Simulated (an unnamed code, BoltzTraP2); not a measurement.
# ZnCdSeS: band edges, effective masses and transport, part 4 of 4

Aim: where do the bands of ZnCdSeS have their extrema, how heavy are electrons and holes, and what Seebeck coefficient follows?

unnamed code; DFT PBEsol, scalar-relativistic, plane waves, PAW.

So far, gap on the ground-state mesh (eV): step 2 (a first look on a coarse mesh) 0.471; step 3 (relaxation) 0.593; step 4 (tight relaxation) 0.594; step 6 (curvature at the band edges) 0.594. Also hole density-of-states mass at 300 K (m_e): step 7 (transport from the interpolated bands) 1.72.

## Step 8: BoltzTraP2

BoltzTraP2 reads the same dense bands, as an independent check.

This step: DFT PBEsol, scalar-relativistic, plane waves, PAW; rigid bands, constant relaxation time (BoltzTraP2 26.3.1).

On the command line:

```sh
$ btp2 -vv -n 2 interpolate -m 10 -e -0.1 -E 0.1 boltztrap.boltztrap
$ btp2 -vv -n 2 integrate interpolation.bt2 300:801:250
```

Numbers of over 12 decimals in the logs are rounded to 6 here.

The program printed:

```text
[... loader messages cut ...]
INFO    │ successfully loaded a VASP calculation
INFO    │ Fermi energy: 0.280382
INFO    │ Number of independent second-order linear response tensors: 2
INFO    │ Nvalence (before BANDANA) = 54.0
INFO    │ BANDANA output
INFO    │ 22 0.099607 0.214914 True
INFO    │ 23 0.122289 0.217759 True
INFO    │ 24 0.153394 0.245787 True
INFO    │ 25 0.180765 0.269473 True
INFO    │ 26 0.189826 0.269473 True
INFO    │ 27 0.291286 0.413209 True
INFO    │ 28 0.359560 0.437298 True
INFO    │ Nvalence (after BANDANA chops off low and high lying bands) = 10.0
INFO    │ there are 330 irreducible k points in the input
INFO    │ 3300 irreducible k points have been requested
INFO    │ 12 unique rotations
INFO    │ 39600 total k points in the sphere
INFO    │ 3470 irreducible k points have been generated
INFO    │ the interpolation took 0.42 s
INFO    │ about to save the results to <dir>
INFO    │ saving the results took 0.108 s
INFO    │ successfully loaded a BT2 calculation
INFO    │ Fermi energy: 0.280382
INFO    │ sucessfully loaded interpolation.bt2
INFO    │ rebuilding the bands took 0.475 s
INFO    │ computing the DOS took 0.204 s
INFO    │ smoothing the DOS took 0.000422 s
INFO    │ Temperatures: [300. 550. 800.]
INFO    │ Fermi level from DFT: 0.280382
INFO    │ Refined Fermi level: 0.280264
INFO    │ Intrinsic chemical potential for each T: [0.28026429 0.28026429 0.28555375]
INFO    │ Chemical potentials: [0.12318291 0.12365747 0.12413204 0.1246066  0.12508117 0.12555574
INFO    │  ...
INFO    │ computing the FD moments took 0.122 s
INFO    │ trace output file: interpolation.trace
INFO    │ conductivity/seebeck output file: interpolation.condtens
INFO    │ Hall coefficient output file: interpolation.halltens
INFO    │ JSON output file: interpolation.btj
```

Run time: 3.7 s. Hardware: 2 threads of Intel Xeon 6975P-C (Granite Rapids), shared host; peak memory 0.83 GiB; 4.3 s of CPU time.

Resolved: 1.6 or more steps of the interpolation mesh to the thermal or Fermi wavevector, and some 400 points in the thermal shell; interpolated between the rows of .condtens and .halltens to the stated doping; y agrees with x. Transport, by row:

| T (K) | doping (cm^-3, + holes) | mu - E_VBM (eV) | S x (uV/K) | S z (uV/K) | sigma/tau x (1/(Ω m s)) | sigma/tau z (1/(Ω m s)) | kappa_e/tau x (W/(m K s)) | kappa_e/tau z (W/(m K s)) | R_H xyz, B along z (cm³/C) | resolved by the mesh |
| --- | --- | --- | --- | --- | --- | --- | --- | --- | --- | --- |
| 300 | -1.00e21 | 1.883 | -17 | -8.4 | 5.80e19 | 4.77e19 | 4.63e14 | 3.77e14 | -0.00659 | yes |
| 300 | -3.00e20 | 1.397 | -6.4 | -8.1 | 2.75e19 | 2.64e19 | 1.92e14 | 2.00e14 | -0.0205 | yes |
| 300 | -1.00e20 | 1.081 | -27.6 | -14.3 | 1.25e19 | 1.19e19 | 8.98e13 | 9.68e13 | -0.0629 | no |
| 300 | -3.00e19 | 0.855 | -31.7 | -44.7 | 5.26e18 | 5.18e18 | 3.55e13 | 3.40e13 | -0.204 | no |
| 300 | -1.00e19 | 0.7319 | -63 | -82.8 | 2.12e18 | 2.03e18 | 1.34e13 | 1.16e13 | -0.615 | no |
| 300 | -1.00e18 | 0.6046 | -198.3 | -215.3 | 2.51e17 | 2.20e17 | 1.48e12 | 1.14e12 | -6.23 | no |
| 300 | 1.00e18 | 0.1036 | 566.8 | 554.4 | 3.87e16 | 1.10e16 | 2.15e11 | 5.27e10 | 17.8 | yes |
| 300 | 1.00e19 | 0.0426 | 368.5 | 357.2 | 3.88e17 | 1.09e17 | 2.19e12 | 5.27e11 | 1.77 | yes |
| 300 | 3.00e19 | 0.0111 | 274.8 | 264.9 | 1.17e18 | 3.25e17 | 6.86e12 | 1.58e12 | 0.584 | yes |
| 300 | 1.00e20 | -0.0303 | 180.8 | 168.2 | 3.80e18 | 1.05e18 | 2.49e13 | 5.28e12 | 0.168 | yes |
| 300 | 3.00e20 | -0.0854 | 118.8 | 89.7 | 1.12e19 | 2.82e18 | 7.17e13 | 1.54e13 | 0.0491 | yes |
| 300 | 1.00e21 | -0.1893 | 57.9 | 29.5 | 3.68e19 | 6.12e18 | 2.45e14 | 4.04e13 | 0.0121 | yes |
| 550 | -1.00e21 | 1.877 | -21.4 | -10.4 | 5.98e19 | 4.88e19 | 8.08e14 | 6.56e14 | -0.00637 | yes |
| 550 | -3.00e20 | 1.393 | -26 | -25 | 2.68e19 | 2.66e19 | 3.55e14 | 3.52e14 | -0.0209 | yes |
| 550 | -1.00e20 | 1.073 | -41.6 | -41.6 | 1.23e19 | 1.23e19 | 1.63e14 | 1.64e14 | -0.0636 | no |
| 550 | -3.00e19 | 0.845 | -73.6 | -74.9 | 4.98e18 | 4.91e18 | 6.06e13 | 5.90e13 | -0.21 | no |
| 550 | -1.00e19 | 0.7153 | -124.5 | -129.8 | 1.94e18 | 1.87e18 | 2.24e13 | 2.11e13 | -0.641 | no |
| 550 | -1.00e18 | 0.5573 | -287.8 | -296.3 | 2.20e17 | 2.02e17 | 2.39e12 | 2.15e12 | -6.44 | no |
| 550 | 1.00e18 | 0.2362 | 638.8 | 577.2 | 3.81e16 | 9.51e15 | 7.63e11 | 3.86e11 | 14.8 | yes |
| 550 | 1.00e19 | 0.1262 | 453 | 421.7 | 3.77e17 | 9.18e16 | 3.93e12 | 7.19e11 | 1.53 | yes |
| 550 | 3.00e19 | 0.072 | 359.7 | 328.1 | 1.13e18 | 2.73e17 | 1.17e13 | 2.07e12 | 0.507 | yes |
| 550 | 1.00e20 | 0.0077 | 260.5 | 226.9 | 3.74e18 | 8.80e17 | 3.92e13 | 6.85e12 | 0.148 | yes |
| 550 | 3.00e20 | -0.064 | 176.5 | 139.3 | 1.11e19 | 2.39e18 | 1.18e14 | 2.03e13 | 0.046 | yes |
| 550 | 1.00e21 | -0.182 | 94.9 | 61 | 3.62e19 | 5.74e18 | 3.99e14 | 6.26e13 | 0.0118 | yes |
| 800 | -1.00e21 | 1.869 | -29.9 | -17 | 5.95e19 | 4.86e19 | 1.18e15 | 9.63e14 | -0.00638 | yes |
| 800 | -3.00e20 | 1.384 | -38.7 | -35.9 | 2.65e19 | 2.62e19 | 5.11e14 | 4.95e14 | -0.0212 | yes |
| 800 | -1.00e20 | 1.062 | -59.6 | -60.9 | 1.22e19 | 1.21e19 | 2.27e14 | 2.25e14 | -0.0641 | yes |
| 800 | -3.00e19 | 0.8283 | -104.4 | -105.7 | 4.76e18 | 4.69e18 | 8.09e13 | 7.95e13 | -0.214 | no |
| 800 | -1.00e19 | 0.6884 | -167.5 | -171.6 | 1.82e18 | 1.76e18 | 2.97e13 | 2.80e13 | -0.647 | no |
| 800 | -1.00e18 | 0.5045 | -298.6 | -330.1 | 2.41e17 | 2.22e17 | 1.08e13 | 4.81e12 | -5.17 | no |
| 800 | 1.00e18 | 0.3732 | 141.6 | -257.4 | 8.20e16 | 4.48e16 | 2.34e13 | 8.21e12 | -4.03 | yes |
| 800 | 1.00e19 | 0.2256 | 486.3 | 402.9 | 3.74e17 | 8.16e16 | 1.01e13 | 5.06e12 | 1.3 | yes |
| 800 | 3.00e19 | 0.1483 | 405.1 | 361.6 | 1.11e18 | 2.31e17 | 1.69e13 | 3.96e12 | 0.455 | yes |
| 800 | 1.00e20 | 0.0595 | 304.8 | 265.8 | 3.67e18 | 7.44e17 | 5.14e13 | 8.76e12 | 0.135 | yes |
| 800 | 3.00e20 | -0.0324 | 215.2 | 176.5 | 1.09e19 | 2.06e18 | 1.53e14 | 2.52e13 | 0.0428 | yes |
| 800 | 1.00e21 | -0.169 | 123.8 | 92 | 3.54e19 | 5.36e18 | 5.22e14 | 8.39e13 | 0.0113 | yes |

Where its mesh resolves the carriers it lies within 8 µV/K of the own sums, in the mean over directions.

## Step 9: Outcome

| Quantity | Value |
| --- | --- |
| gap | 0.594 eV, direct |
| valence-band maximum | Γ |
| conduction-band minimum | Γ |
| electron masses (mₑ) | 0.091, 0.091, 0.109 |
| hole masses along [100], from the top branch down (mₑ) | 1.33, 0.0895 |
| hole masses along [001], from the top branch down (mₑ) | 2.26, 2.26 |
| Seebeck coefficient at 300 K, p-type 1e19 cm⁻³ (x, y, z) | 371, 371, 356 µV/K |

**Reading.** ZnCdSeS has a direct gap of 0.59 eV at this level, from Γ to Γ, with conductivity masses of 0.096 mₑ (from the curvature) for electrons and 0.98 mₑ (thermal average) for holes. It turns non-parabolic quickly (1.3 per eV), so the mass rises with filling. The valence top is 2-fold degenerate, so holes have several branches whose masses depend on direction. At 1e20 cm⁻³ and 300 K the power factor over τ is larger for holes, by a factor of 14; equal relaxation times are assumed, which favours heavy bands. At low doping and high temperature, carriers excited across this gap cut the Seebeck coefficient and raise the Lorenz number. BoltzTraP2 and the finer own interpolation differ by 2 µV/K in the median over 8 shared points, 7 at most. Between 1e17 and 1e18 cm⁻³ the Seebeck coefficient of holes falls by 198 µV/K, the (k/e) ln 10 = 198 µV/K a decade of a non-degenerate gas. Semilocal functionals usually give gaps that are too small, and light masses that are too light along with them. Spin–orbit coupling is left out, which can shift and split bands of the heavier elements.

[Launcher and loader lines and one remark on files are left out of these logs.]

[Logs are printed without paths, hosts, clocks, repeated set-up lines and the standing remarks that a program may print on its own settings, such as how far it seeks lower states.]

[Hosts, paths, dates, database ids (printed as entryN), source tags and the programs' standing remarks are cut or masked in the printed files.]
